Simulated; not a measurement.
# Zinc-blende BAs: pressure shift of the T2 Raman line from the LDA mode Grüneisen parameter

Boron arsenide conducts heat so well that it is considered for heat spreaders, and a crystal pressed against a device carries stress. The Raman line is an optical way to read that stress. Before I trust such a reading I want three numbers from first principles: the shift of the line for each GPa, the frequency at a compression strong enough to strain the simple law, and the pressure behind a shift of 2 cm⁻¹.

I use LDA frequencies of the transverse T2 mode. The starting structure came from the Crystallography Open Database and was relaxed in LDA. I kept back one run at strong compression as a test and take only its pressure as an input.

| quantity | symbol | value | unit | origin |
| --- | --- | --- | --- | --- |
| volume ratio of the withheld run | V^*/V_0 | 0.9 | – | imposed in the run |
| its pressure | P^* | 19.18 | GPa | computed [1] |
| shift read from a spectrum | Δω | 2 | cm⁻¹ | chosen condition |

[1] Computed: unnamed code, plane waves and PAW, LDA, linear response at the zone centre, on cells relaxed at the same level.

## Two logarithmic slopes

Squeezing the crystal stiffens its bonds and raises the frequency. The mode Grüneisen parameter measures this against volume, and the bulk modulus does the same for pressure:

γ = −d ln ω / d ln V

B = −dP / d ln V

Dividing one by the other removes the volume:

dω/dP = γω/B

I take both slopes as central differences across rest, so that the leading curvature cancels.

Frequency and pressure near rest (shape and atoms relaxed at each volume) (computed: unnamed code, plane waves and PAW, LDA, linear response at the zone centre, on cells relaxed at the same level):

| V/V₀ | ln(V/V₀) | P (GPa) | ω (cm⁻¹) | ln ω |
| --- | --- | --- | --- | --- |
| 0.98 | −0.02020 | 3.106 | 714.38 | 6.57142 |
| 1.00 | 0.00000 | 0.009 | 699.93 | 6.55098 |
| 1.02 | 0.01980 | −2.789 | 686.00 | 6.53088 |

γ = −(6.53088 − 6.57142) / (0.01980 + 0.02020) = 1.014

B₀ = −(−2.789 − 3.106) GPa / (0.01980 + 0.02020) = 147.4 GPa

With the rest frequency ω₀ = 699.93 cm⁻¹, the gauge coefficient is

dω/dP = 1.014 × 699.93 cm⁻¹ / 147.4 GPa = 4.81 cm⁻¹/GPa

## The small shift

Over 2 cm⁻¹ neither ω nor B changes enough to matter, so a straight line will do:

P = 2 cm⁻¹ / (4.81 cm⁻¹/GPa) = 0.416 GPa

This pressure is proportional to B and inversely proportional to γ. An LDA error of a few per cent in B, usual for a covalent semiconductor, moves it by about 0.01 GPa. A reading error of 0.5 cm⁻¹ moves it by 0.1 GPa, so the spectrometer sets the accuracy.

## The strong compression

At V/V₀ = 0.9 I first assume that γ stays constant. Its definition then integrates to a power law:

ω = ω₀ (V/V₀)^(−γ)

ω = 699.93 cm⁻¹ × 0.9^(−1.014) = 778.8 cm⁻¹

This is a shift of 78.9 cm⁻¹ from rest.

To see whether γ drifts, I take the slope on each side of rest:

γ₋ = −(6.55098 − 6.57142) / 0.02020 = 1.012 (compressed)

γ₊ = −(6.53088 − 6.55098) / 0.01980 = 1.015 (expanded)

The midpoints of the two intervals lie half the full span apart:

γ′ = dγ/d ln V = (1.015 − 1.012) / (0.04000/2) = 0.15

This rests on the third decimal of γ, so even its first figure is soft. Integrating γ + γ′L, with L = ln(V/V₀), adds a quadratic term:

ln ω = ln ω₀ − γL − ½γ′L²

With ln 0.9 = −0.1054 and (ln 0.9)² = 0.01110,

ω = 699.93 cm⁻¹ × exp(1.014 × 0.1054 − 0.15 × 0.01110/2) = 778.2 cm⁻¹

The shift is now 78.3 cm⁻¹.

Last, I stretch the straight line in pressure well beyond the range it was made for:

ω = 699.93 cm⁻¹ + 4.81 cm⁻¹/GPa × 19.18 GPa = 792.2 cm⁻¹

That is a shift of 92.3 cm⁻¹. The line assumes the rest stiffness all the way, whereas the mean bulk modulus over this compression is

19.18 GPa / 0.1054 ≈ 180 GPa

| quantity | model | reference value | unit | model less reference |
| --- | --- | --- | --- | --- |
| frequency at V/V₀ = 0.9, constant γ | 778.8 | 778.0 (a) | cm⁻¹ | +0.80 (+0.1 %) |
| frequency at V/V₀ = 0.9, γ with its drift | 778.2 | 778.0 (a) | cm⁻¹ | +0.20 (+0.0 %) |
| frequency at V/V₀ = 0.9, linear in pressure | 792.2 | 778.0 (a) | cm⁻¹ | +14 (+1.8 %) |
| shift from rest, constant γ | 78.9 | 78.1 (a) | cm⁻¹ | +0.80 (+1.0 %) |

(a) Full calculation of the withheld run, as in [1].

## What the comparison says

The reference is a full calculation at the same LDA level, so it tests the extrapolation in volume and not the functional. Constant γ misses by about one per cent of the shift. The drift has the right sign and size to remove most of that, but a gauge does not need it.

The linear gauge overshoots by 14 cm⁻¹, or 18 % of the shift. Two neglected effects oppose each other here. Using the mean stiffness in place of B₀ would cut the linear shift from about 92 to 75 cm⁻¹; letting ω grow in the product γω brings back about 4 cm⁻¹. Stiffening wins. Read backwards, the straight line would turn the full shift into about 16 GPa where the run has about 19 GPa. At strong compression I would therefore go from frequency to volume by the power law, and from volume to pressure by an equation of state.

## Before using it on a spectrum

The zero must be measured on the same crystal, unstressed. An LDA error of one per cent in ω₀ is already 7 cm⁻¹, and the boron isotope mix also moves the line by more than the shift I want to read.

The 0.416 GPa holds for hydrostatic stress. In a film or under a contact, shear splits the threefold mode, and one component alone does not give the mean pressure. Laser heating normally lowers the line and so hides part of the pressure. The longitudinal partner lies higher and has its own coefficient; because the bond is almost nonpolar the gap is small, and the two are easily confused.

The strong-compression result belongs to the zinc-blende branch. The run holds that symmetry and cannot show a transformation to a denser phase.

## Next calculation

I would next add zero-point and thermal motion in the quasi-harmonic approximation, since these frequencies are harmonic ones at the static LDA volume. The crystal would expand and ω₀ would fall. The table shows B dropping from about 150 to 140 GPa between the compressed and expanded sides, a faster fall than that of ω, so expansion alone raises dω/dP. If the mode Grüneisen parameters are positive and roughly constant, the vibrations' own contribution to B is positive and takes back part of this. I therefore expect a slightly larger coefficient, and a slightly lower pressure for the same 2 cm⁻¹; this is argued, not shown. Direct phonon–phonon shifts would need a further, anharmonic calculation, and I cannot give the sign of their effect on the coefficient from these data.

Wall times in the study that this comes from, which may hold more runs than are used here (LDA, BAs, 2 atoms, cutoff 420 eV), all on 4 threads of Intel Xeon Platinum 8581C at 2.30GHz (Emerald Rapids), shared host:

| run | k-mesh | runs | wall time |
| --- | --- | --- | --- |
| cell relaxation | 10×10×10 | 1 | 1.9 s |
| cell relaxation | 12×12×12 | 1 | 1.6 s |
| DFPT phonons and Raman tensors | 12×12×12 | 1 | 41 s |
| SCF | 12×12×12 | 9 | 0.5 to 0.83 s each |
| DFPT phonons | 12×12×12 | 9 | 12 to 14 s each |
